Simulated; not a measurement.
# Sb_Li (site 2) (+2) in a 88-atom cell of Li5SbO5 (C2/m)

Wanted: the geometry of Sb_Li (site 2) at charge +2 in Li5SbO5 (C2/m), and the states that it brings. We take a cell of 88 host atoms with 1 Li taken out and 1 Sb put in.

Main program and level: unnamed code; plane-wave PAW DFT, PBEsol; relaxation and single points of a defect supercell at fixed charge in a uniform background.

### Step 1. Starting point

The cell holds 88 atoms: 39 Li, 9 Sb and 40 O. Cell: a = 10.478 Å, b = 10.478 Å, c = 11.601 Å, α = 107.4°, β = 107.4°, γ = 45.2°. It derives from Li5SbO5 (space group C2/m). Nearest the centre at fractional (0.500, 0.500, 0.750): Sb79 at 0.00 Å, O84 at 1.95 Å, O22 at 1.95 Å, O20 at 2.12 Å, O87 at 2.12 Å, Li78 at 2.64 Å, Li16 at 2.64 Å, Sb72 at 2.90 Å. The cell carries charge +2.

Known beforehand: the electronic dielectric constant, (3.28, 3.42, 3.24), and the static one, principal values (10.17, 11.71, 14.19), from a response run on this crystal (DFPT, PBEsol) at that run's own cell.

The cell's shortest repeat is 8.1 Å.

### Step 2. Relaxing the atoms, PBEsol

Random displacements of about 0.05 Å break the site symmetry at the start, so that the relaxation can reach a distorted minimum if there is one. Forces are taken at one point at (¼, ¼, ¼). The cell holds 2 electrons fewer than the neutral one, with a uniform background that keeps it neutral on the whole.

Contents of qp2.relax/input.yaml:

```yaml
crystal:
  lattice:
    - [9.67252098, -4.02857631, -0.00426999]
    - [9.67252098, 4.02857631, -0.00426999]
    - [-3.76185093, 0.0, 10.97365032]
  atoms:
    - { symbol: Li, position: [0.14416166, 0.14416166, 0.32854629] }
    - { symbol: Li, position: [0.0, 0.0, 0.25] }
    - { symbol: Li, position: [0.34427385, 0.34427385, 0.43001391] }
    - { symbol: Li, position: [0.15572615, 0.15572615, 0.06998609] }
    - { symbol: Li, position: [0.35583834, 0.35583834, 0.17145371] }
    - { symbol: Sb, position: [0.0, 0.0, 0.0] }
    - { symbol: O, position: [0.07251339, 0.07251339, 0.41288109] }
    - { symbol: O, position: [0.25, 0.25, 0.0] }
    - { symbol: O, position: [0.42104472, 0.42104472, 0.34073076] }
    - { symbol: O, position: [0.07895528, 0.07895528, 0.15926924] }
    - { symbol: O, position: [0.42748661, 0.42748661, 0.08711891] }
    - { symbol: Li, position: [0.14416166, 0.14416166, 0.82854629] }
    - { symbol: Li, position: [0.0, 0.0, 0.75] }
    - { symbol: Li, position: [0.34427385, 0.34427385, 0.93001391] }
    - { symbol: Li, position: [0.15572615, 0.15572615, 0.56998609] }
    - { symbol: Li, position: [0.35583834, 0.35583834, 0.67145371] }
    - { symbol: Sb, position: [0.0, 0.0, 0.5] }
    - { symbol: O, position: [0.07251339, 0.07251339, 0.91288109] }
    - { symbol: O, position: [0.25, 0.25, 0.5] }
    - { symbol: O, position: [0.42104472, 0.42104472, 0.84073076] }
    - { symbol: O, position: [0.07895528, 0.07895528, 0.65926924] }
    - { symbol: O, position: [0.42748661, 0.42748661, 0.58711891] }
    - { symbol: Li, position: [0.14416166, 0.64416166, 0.32854629] }
    - { symbol: Li, position: [0.0, 0.5, 0.25] }
    - { symbol: Li, position: [0.34427385, 0.84427385, 0.43001391] }
    - { symbol: Li, position: [0.15572615, 0.65572615, 0.06998609] }
    - { symbol: Li, position: [0.35583834, 0.85583834, 0.17145371] }
    - { symbol: Sb, position: [0.0, 0.5, 0.0] }
    - { symbol: O, position: [0.07251339, 0.57251339, 0.41288109] }
    - { symbol: O, position: [0.25, 0.75, 0.0] }
    - { symbol: O, position: [0.42104472, 0.92104472, 0.34073076] }
    - { symbol: O, position: [0.07895528, 0.57895528, 0.15926924] }
    - { symbol: O, position: [0.42748661, 0.92748661, 0.08711891] }
    - { symbol: Li, position: [0.14416166, 0.64416166, 0.82854629] }
    - { symbol: Li, position: [0.0, 0.5, 0.75] }
    - { symbol: Li, position: [0.34427385, 0.84427385, 0.93001391] }
    - { symbol: Li, position: [0.15572615, 0.65572615, 0.56998609] }
    - { symbol: Li, position: [0.35583834, 0.85583834, 0.67145371] }
    - { symbol: Sb, position: [0.0, 0.5, 0.5] }
    - { symbol: O, position: [0.07251339, 0.57251339, 0.91288109] }
    - { symbol: O, position: [0.25, 0.75, 0.5] }
    - { symbol: O, position: [0.42104472, 0.92104472, 0.84073076] }
    - { symbol: O, position: [0.07895528, 0.57895528, 0.65926924] }
    - { symbol: O, position: [0.42748661, 0.92748661, 0.58711891] }
    - { symbol: Li, position: [0.64416166, 0.14416166, 0.32854629] }
    - { symbol: Li, position: [0.5, 0.0, 0.25] }
    - { symbol: Li, position: [0.84427385, 0.34427385, 0.43001391] }
    - { symbol: Li, position: [0.65572615, 0.15572615, 0.06998609] }
    - { symbol: Li, position: [0.85583834, 0.35583834, 0.17145371] }
    - { symbol: Sb, position: [0.5, 0.0, 0.0] }
    - { symbol: O, position: [0.57251339, 0.07251339, 0.41288109] }
    - { symbol: O, position: [0.75, 0.25, 0.0] }
    - { symbol: O, position: [0.92104472, 0.42104472, 0.34073076] }
    - { symbol: O, position: [0.57895528, 0.07895528, 0.15926924] }
    - { symbol: O, position: [0.92748661, 0.42748661, 0.08711891] }
    - { symbol: Li, position: [0.64416166, 0.14416166, 0.82854629] }
    - { symbol: Li, position: [0.5, 0.0, 0.75] }
    - { symbol: Li, position: [0.84427385, 0.34427385, 0.93001391] }
    - { symbol: Li, position: [0.65572615, 0.15572615, 0.56998609] }
    - { symbol: Li, position: [0.85583834, 0.35583834, 0.67145371] }
    - { symbol: Sb, position: [0.5, 0.0, 0.5] }
    - { symbol: O, position: [0.57251339, 0.07251339, 0.91288109] }
    - { symbol: O, position: [0.75, 0.25, 0.5] }
    - { symbol: O, position: [0.92104472, 0.42104472, 0.84073076] }
    - { symbol: O, position: [0.57895528, 0.07895528, 0.65926924] }
    - { symbol: O, position: [0.92748661, 0.42748661, 0.58711891] }
    - { symbol: Li, position: [0.64416166, 0.64416166, 0.32854629] }
    - { symbol: Li, position: [0.5, 0.5, 0.25] }
    - { symbol: Li, position: [0.84427385, 0.84427385, 0.43001391] }
    - { symbol: Li, position: [0.65572615, 0.65572615, 0.06998609] }
    - { symbol: Li, position: [0.85583834, 0.85583834, 0.17145371] }
    - { symbol: Sb, position: [0.5, 0.5, 0.0] }
    - { symbol: O, position: [0.57251339, 0.57251339, 0.41288109] }
    - { symbol: O, position: [0.75, 0.75, 0.0] }
    - { symbol: O, position: [0.92104472, 0.92104472, 0.34073076] }
    - { symbol: O, position: [0.57895528, 0.57895528, 0.15926924] }
    - { symbol: O, position: [0.92748661, 0.92748661, 0.08711891] }
    - { symbol: Li, position: [0.64416166, 0.64416166, 0.82854629] }
    - { symbol: Sb, position: [0.5, 0.5, 0.75] }
    - { symbol: Li, position: [0.84427385, 0.84427385, 0.93001391] }
    - { symbol: Li, position: [0.65572615, 0.65572615, 0.56998609] }
    - { symbol: Li, position: [0.85583834, 0.85583834, 0.67145371] }
    - { symbol: Sb, position: [0.5, 0.5, 0.5] }
    - { symbol: O, position: [0.57251339, 0.57251339, 0.91288109] }
    - { symbol: O, position: [0.75, 0.75, 0.5] }
    - { symbol: O, position: [0.92104472, 0.92104472, 0.84073076] }
    - { symbol: O, position: [0.57895528, 0.57895528, 0.65926924] }
    - { symbol: O, position: [0.92748661, 0.92748661, 0.58711891] }
  host:
    repeats: [2, 2, 2]
    atoms:
      - { symbol: Li, position: [0.28832333, 0.28832333, 0.65709259] }
      - { symbol: Li, position: [0.0, 0.0, 0.5] }
      # ... 9 more atoms of the perfect host
total_charge: 2
basis:
  ecutwfc: 420
  xc_grid: 2
hamiltonian:
  xc: pbesol
kpoints:
  mp_grid: { grid: [1, 1, 1], shift: [0.25, 0.25, 0.25] }
scf:
  occupations: { method: fixed }
  max_iter: 60
output:
  forces: true
  charged_corrections:
    epsilon: [3.28, 3.42, 3.24]
    static_epsilon: [[14.06, 0.0, 0.71], [0.0, 11.71, 0.0], [0.71, 0.0, 10.3]]
    defect_position: [0.5, 0.5, 0.75]
relax:
  f_tol: 0.02
  max_steps: 80
  random_displacement: { amplitude: 0.05, seed: 7771 }
checkpoint:
  write: "../qp2.relax.run"
  compress: false
  write_wavefunctions: true
  write_every: 100000
```

The run is started by

```sh
$ dft run input.yaml --threads 4 --pin off --max-ram 7536MiB --backend cpu --events-out ev --progress --plain --runs-dir out
```

Numbers of over 12 decimals in the logs are rounded to 6 here.

Output:

```text
[... repeated set-up lines and file paths are left out, and long positions are rounded to six places ...]
Engine: dft, aarch64-unknown-linux-gnu
Pseudopotentials: kind: paw
Pseudopotential: Li, paw, valence charge 3, recommended cutoff 420 eV (normal), Li.paw
Pseudopotential: Sb, paw, valence charge 15, recommended cutoff 420 eV (normal), Sb.paw
Pseudopotential: O, paw, valence charge 6, recommended cutoff 420 eV (normal), O.paw
Functional definition: PBEsol
  exchange = pbesol_x
  correlation = pbesol_c
Crystal: 88 atoms, lattice volume = 855.080 Å³
Basis set: ecut = 420 eV, 16739 PW (Γ), exchange–correlation on 144×144×160 points (8 copies of the dense FFT grid, shifted against one another)
Bands: 333, of which v1, the nominal top of the filled ones, is band 245 counted from 1 (244 counted from 0)
Symmetry: 1 space group operations
k-points: 1
Non-local potential: Li, projectors of the file, l = 0: 3, l = 1: 2, l = 2: 1
Non-local potential: Sb, projectors of the file, l = 0: 2, l = 1: 2, l = 2: 2, l = 3: 2
Non-local potential: O, projectors of the file, l = 0: 2, l = 1: 2, l = 2: 1
PAW form: soft (Blöchl's): semilocal exchange-correlation on the pseudo side does not see the compensation charge
PAW frozen core: Sb, regenerated for the run's functional, and the local potential with it (the file was generated under x = pbe(κ = 0.804, μ = 0.219515), c = pbe(β = 0.066725))
PAW frozen core: O, regenerated for the run's functional, and the local potential with it (the file was generated under x = pbe(κ = 0.804, μ = 0.219515), c = pbe(β = 0.066725))
PAW one-centre angular grid: Li, 110 points (default); XC on 64 Gauss nodes
PAW one-centre angular grid: Sb, 590 points (default); XC on 64 Gauss nodes
PAW one-centre angular grid: O, 110 points (default); XC on 64 Gauss nodes
Initial density: superposition of atomic densities (neutral atoms scaled as one to the charged cell's electrons: chi_scale 0, normalization atom), corrected by the library's trained network
Initial wavefunctions: pseudopotential atomic-orbital guess
Functional: x = pbesol(κ = 0.804, μ = 0.123457), c = pbesol(β = 0.046)
SCF iter   1: F=—  HF=-88098.169976 eV  |F-HF|=—  |Δ(HF+E_count)|=         —  Δρ=1.18e-2  dr2=3.92e0  ethr=1.77e-3  ⟨swp⟩=4.0  Hψ=1046  notcnv=0  defer=85
preconditioner: auto → Resta (q_TF=auto, 2.487 Å⁻¹)  ε∞=3.2  [insulator: Δε(μ)=0.865 eV  Ē_g=15.234 eV  n_scr=214 (ndim 8)  ℏωp=22.8 eV  f_vac=0.072  ε∞_Penn≈3.2]
SCF iter   2: F=—  HF=-88097.090944 eV  |F-HF|=—  |Δ(HF+E_count)|=    1.08e0  Δρ=6.09e-3  dr2=9.68e-1  ethr=8.00e-4  ⟨swp⟩=3.0  Hψ=430  notcnv=0  defer=86
SCF iter   3: F=—  HF=-88096.819852 eV  |F-HF|=—  |Δ(HF+E_count)|=   2.71e-1  Δρ=5.65e-3  dr2=3.41e-1  ethr=1.98e-4  ⟨swp⟩=3.0  Hψ=551  notcnv=0  defer=86
SCF iter   4: F=—  HF=-88096.767162 eV  |F-HF|=—  |Δ(HF+E_count)|=   5.27e-2  Δρ=2.03e-3  dr2=5.51e-2  ethr=6.96e-5  ⟨swp⟩=3.0  Hψ=459  notcnv=0  defer=86
SCF iter   5: F=—  HF=-88096.763389 eV  |F-HF|=—  |Δ(HF+E_count)|=   3.77e-3  Δρ=1.20e-3  dr2=1.75e-2  ethr=1.13e-5  ⟨swp⟩=3.0  Hψ=459  notcnv=0  defer=86
SCF iter   6: F=—  HF=-88096.761555 eV  |F-HF|=—  |Δ(HF+E_count)|=   1.83e-3  Δρ=3.55e-4  dr2=1.69e-3  ethr=3.57e-6  ⟨swp⟩=3.0  Hψ=459  notcnv=0  defer=86
SCF iter   7: F=—  HF=-88096.761217 eV  |F-HF|=—  |Δ(HF+E_count)|=   3.38e-4  Δρ=1.68e-4  dr2=2.82e-4  ethr=3.45e-7  ⟨swp⟩=2.0  Hψ=455  notcnv=0  defer=83
SCF iter   8: F=—  HF=-88096.761304 eV  |F-HF|=—  |Δ(HF+E_count)|=   8.66e-5  Δρ=6.70e-5  dr2=4.66e-5  ethr=5.75e-8  ⟨swp⟩=2.0  Hψ=455  notcnv=0  defer=83
SCF iter   9: F=—  HF=-88096.761324 eV  |F-HF|=—  |Δ(HF+E_count)|=   1.98e-5  Δρ=3.66e-5  dr2=1.20e-5  ethr=2.04e-9  ⟨swp⟩=4.0  Hψ=970  notcnv=0
SCF iter  10: F=-88096.761327 eV  HF=-88096.761326 eV  |F-HF|=1.26e-6  |Δ(HF+E_count)|=   2.43e-6  Δρ=1.26e-5  dr2=1.63e-6  ethr=2.04e-9  ⟨swp⟩=4.0  Hψ=909  notcnv=0
SCF 1 converged in 10 iterations: F = -88096.761327 eV  dr2 = 1.63e-6
  greatest PAW one-centre occupation: 1.000 electrons in one spin orbital (limit 2), on the Li atom at site 79 (counted from 0), in its partial waves of l = 0
relax step   1: F+E_penalty+E_count = -88096.76132726 eV  Δ(F+E_penalty+E_count) = +0.000e0 eV  max|allowed force component| = 5.987e0 eV/Å  Δτ_max = 0.0000 Å  (10 SCF iters, dr2 threshold 1.00e-5 eV, accepted)
[... the SCF cycles and remarks between the steps are left out from here to the last step ...]
relax step   2: F+E_penalty+E_count = -88099.67613638 eV  Δ(F+E_penalty+E_count) = -2.915e0 eV  max|allowed force component| = 2.686e0 eV/Å  Δτ_max = 0.1913 Å  (7 SCF iters, dr2 threshold 1.00e-4 eV, accepted)
relax step   3: F+E_penalty+E_count = -88100.51054887 eV  Δ(F+E_penalty+E_count) = -8.344e-1 eV  max|allowed force component| = 2.647e0 eV/Å  Δτ_max = 0.1931 Å  (6 SCF iters, dr2 threshold 1.00e-4 eV, accepted)
relax step   4: F+E_penalty+E_count = -88101.18594685 eV  Δ(F+E_penalty+E_count) = -6.754e-1 eV  max|allowed force component| = 1.133e0 eV/Å  Δτ_max = 0.1966 Å  (7 SCF iters, dr2 threshold 1.00e-4 eV, accepted)
relax step   5: F+E_penalty+E_count = -88101.72464440 eV  Δ(F+E_penalty+E_count) = -5.387e-1 eV  max|allowed force component| = 9.884e-1 eV/Å  Δτ_max = 0.2000 Å  (7 SCF iters, dr2 threshold 1.00e-4 eV, accepted)
relax step   6: F+E_penalty+E_count = -88101.89280258 eV  Δ(F+E_penalty+E_count) = -1.682e-1 eV  max|allowed force component| = 4.485e-1 eV/Å  Δτ_max = 0.1042 Å  (6 SCF iters, dr2 threshold 1.00e-4 eV, accepted)
relax step   7: F+E_penalty+E_count = -88101.92438604 eV  Δ(F+E_penalty+E_count) = -3.158e-2 eV  max|allowed force component| = 1.935e-1 eV/Å  Δτ_max = 0.1157 Å  (5 SCF iters, dr2 threshold 4.14e-5 eV, accepted)
relax step   8: F+E_penalty+E_count = -88101.94197957 eV  Δ(F+E_penalty+E_count) = -1.759e-2 eV  max|allowed force component| = 6.963e-2 eV/Å  Δτ_max = 0.0603 Å  (7 SCF iters, dr2 threshold 6.98e-6 eV, accepted)
relax step   9: F+E_penalty+E_count = -88101.95151354 eV  Δ(F+E_penalty+E_count) = -9.534e-3 eV  max|allowed force component| = 1.360e-1 eV/Å  Δτ_max = 0.0521 Å  (7 SCF iters, dr2 threshold 6.27e-7 eV, accepted)
relax step  10: F+E_penalty+E_count = -88101.95474496 eV  Δ(F+E_penalty+E_count) = -3.231e-3 eV  max|allowed force component| = 1.977e-2 eV/Å  Δτ_max = 0.0266 Å  (6 SCF iters, dr2 threshold 2.39e-6 eV, accepted)
iter 1 solved again at ethr=3.37e-10 eV; its pass at ethr=3.10e-3 eV (dr2=1.65e-6 eV) is discarded
SCF iter   1: F=—  HF=-88101.954681 eV  |F-HF|=—  |Δ(HF+E_count)|=         —  Δρ=1.54e-5  dr2=1.65e-6  ethr=3.37e-10  ⟨swp⟩=1.0  Hψ=750  notcnv=0  defer=83
SCF iter   2: F=—  HF=-88101.954746 eV  |F-HF|=—  |Δ(HF+E_count)|=   6.44e-5  Δρ=6.67e-6  dr2=3.35e-7  ethr=3.37e-10  ⟨swp⟩=2.0  Hψ=495  notcnv=0  defer=83
SCF iter   3: F=-88101.954746 eV  HF=-88101.954746 eV  |F-HF|=1.36e-7  |Δ(HF+E_count)|=   6.11e-8  Δρ=3.21e-6  dr2=9.09e-8  ethr=2.04e-11  ⟨swp⟩=4.0  Hψ=744  notcnv=0
SCF 11 converged in 3 iterations: F = -88101.954746 eV  dr2 = 9.09e-8
relax step  11: F+E_penalty+E_count = -88101.95474594 eV  Δ(F+E_penalty+E_count) = -9.770e-7 eV  max|allowed force component| = 1.976e-2 eV/Å  Δτ_max = 0.0000 Å  (3 SCF iters, accepted)
NSCF: frozen V_eff on 1 k-points
the band table was solved once a step of the walk had ended and its energy, with any forces and stress, was formed, with the checks that follow a solve (1539 applications of the Hamiltonian). They found nothing against the state; [...]
SCF converged after 3 iterations
Free energy (F): -88101.954746 eV
Harris-Foulkes:  -88101.954746 eV  (|F-HF|=1.36e-7)
Internal energy: -88101.954746 eV  (E = F + TS)
E sigma→0 (E₀):  -88101.954746 eV
Fermi energy:    5.312773 eV
--- Per-component energies (eV) ---
  E_band       = -5077.834532
  E_kinetic    = 9796.635363
  E_local      = -37234.691219  (includes V_loc(G=0)·N_el)
  E_nonlocal   = 3997.523995
  E_hartree    = 15006.420153
  E_xc         = -4591.678864
  E_vxc        = -5184.803963  (∫ρ·V_xc dr)
  E_paw        = -47436.950966  (= ΣΔE_a)
  E_vpaw       = -6465.436862  (= ΣTr[D̂ρ^β])
  E_aug_tail   = 0.098167  (compensation charges beyond the density's cutoff)
  E_ewald      = -27643.709603
  E_core_change = 4.398229  (= ΣΔE_core)
  E_smearing   = -0.000000  (= −TS)
  E_closure    = 0.000000  (closes the sum)
  E_deformation_potential = 33.623345  (in the stress; not in F)
  Σ components = -88101.954746   (vs F -88101.954746, Δ=0.00e0)
--- Forces (eV/Å), atoms counted from 1 ---
  atom   1  Li     0.00146848     0.00481324     0.00262852
  atom   2  Li     0.00045003    -0.00826823     0.00024882
  [... 13 atoms left out ...]
  atom  16  Li    -0.00418803     0.00156154     0.00086743
  [... 3 atoms left out ...]
  atom  20  O      0.00683631     0.00353316     0.00503410
  [... 1 atom left out ...]
  atom  22  O      0.01976235    -0.01124887     0.01864911
  [... 35 atoms left out ...]
  atom  58  Li    -0.00830310    -0.00503108    -0.00267478
  [... 13 atoms left out ...]
  atom  72  Sb    -0.00141778     0.00135082     0.00356976
  [... 5 atoms left out ...]
  atom  78  Li     0.00416908     0.00014316     0.00017046
  atom  79  Sb     0.00098199     0.01770907     0.00147775
  [... 3 atoms left out ...]
  atom  83  Sb     0.00430035     0.00162215    -0.00655490
  atom  84  O     -0.01794959    -0.01229037    -0.01687346
  [... 2 atoms left out ...]
  atom  87  O     -0.00950591     0.00331438    -0.00576071
  [... 1 atom left out ...]
  max |Σ_I F_I| component: 2.22e-5 eV/Å
--- Charged-cell corrections in eV (Makov–Payne, q = +2.000 e, ε = [[14.060, 0.000, 0.710], [0.000, 11.710, 0.000], [0.710, 0.000, 10.300]]) ---
  F (periodic)     = -88101.954746  (uncorrected; the corrections below are reported, never added to it)
  E_corr1          = +0.696501  (monopole, q²α_M/2ε̄L, of the cell on which ε is isotropic)
  F Makov-Payne    = -88101.258245  (F + E_corr1; no measured alignment; for a localised charge, not one spread in a band: unchecked)
  no potential alignment in this run, which stands beside a crystal: run the host's input off dft write-host-input, and read the two finished runs by dft place-levels (neither reads a slab, a wire or a sheet, whose cell leaves a vacuum)
--- Band table (eV) ---
  k-point 0: bands = ["-37.2443", "-36.9331", "-36.9329", "-36.9193", [... 325 left out ...] "17.4256", "17.4496", "17.5657", "17.6970"]
--- Relaxed structure (11 steps of the walk, 11 accepted, 0 SCFs on fresh bases) ---
  F+E_penalty+E_count = -88101.95474594 eV   max|allowed force component| = 1.976e-2 eV/Å
  atoms:
    - { symbol: Li, position: [0.141177, 0.143204, 0.325897] }
    - { symbol: Li, position: [-0.000870, 0.000597, 0.249948] }
    [... 13 atoms left out ...]
    - { symbol: Li, position: [0.339692, 0.349191, 0.664276] }
    [... 3 atoms left out ...]
    - { symbol: O, position: [0.434274, 0.418011, 0.834014] }
    [... 1 atom left out ...]
    - { symbol: O, position: [0.421965, 0.436971, 0.594923] }
    [... 35 atoms left out ...]
    - { symbol: Li, position: [0.867019, 0.331219, 0.940128] }
    [... 13 atoms left out ...]
    - { symbol: Sb, position: [0.496558, 0.504203, 0.007501] }
    [... 5 atoms left out ...]
    - { symbol: Li, position: [0.650477, 0.660107, 0.835596] }
    - { symbol: Sb, position: [0.602208, 0.397514, 0.749953] }
    [... 3 atoms left out ...]
    - { symbol: Sb, position: [0.495551, 0.503129, 0.492417] }
    - { symbol: O, position: [0.562715, 0.577776, 0.904977] }
    [... 2 atoms left out ...]
    - { symbol: O, position: [0.581631, 0.565547, 0.665906] }
    [... 1 atom left out ...]
```

Elapsed: 4.4 min, on 4 threads of Arm Neoverse N1, shared host; peak memory 2 GiB.

Step by step:

```
step  energy less that of the first step (eV)  largest force component (eV/Å)
   1                                   0.0000                          5.9873
   2                                  -2.9148                          2.6860
   3                                  -3.7492                          2.6470
   4                                  -4.4246                          1.1331
   5                                  -4.9633                          0.9884
   6                                  -5.1315                          0.4485
   7                                  -5.1631                          0.1935
   8                                  -5.1807                          0.0696
   9                                  -5.1902                          0.1360
  10                                  -5.1934                          0.0198
  11                                  -5.1934                          0.0198
```

The atoms that moved most (Å, from the sites as typed, ahead of the random displacement, the mean shift of all atoms taken out):

```
atom      dx      dy      dz  length
Sb79   0.000  -0.822   0.000   0.822
Li78   0.191   0.042   0.078   0.211
Li16  -0.191   0.041  -0.078   0.211
Li58   0.058  -0.141   0.111   0.189
Li59  -0.057  -0.141  -0.112   0.189
 O74  -0.003   0.010  -0.161   0.161
 O19   0.004   0.010   0.161   0.161
 O20   0.126  -0.062  -0.073   0.159
```

The largest force component ends at 0.0198 eV/Å, within the tolerance of 0.02 eV/Å. The energy fell by 5.19 eV, counted from the randomly displaced start.

Neighbours of Sb79 at the end:

```
atom  distance (Å)
 O84         2.069
 O22         2.069
 O20         2.113
 O87         2.113
Li59         2.753
Li58         2.754
Li60         2.893
Li56         2.893
```

(Continued in part 2 of 2.)

[Logs are printed without paths, hosts, clocks, repeated set-up lines and the standing remarks that a program may print on its own settings, such as how far it seeks lower states.]

[Hosts, paths, dates, database ids (printed as entryN), source tags and the programs' standing remarks are cut or masked in the printed files.]

[A defect's name tells the site on which it was built; relaxed atoms can leave that site.]

[For some hosts the program warned that the k-mesh of the response run may be too coarse for force constants and the static dielectric constant; such warnings are not shown here.]
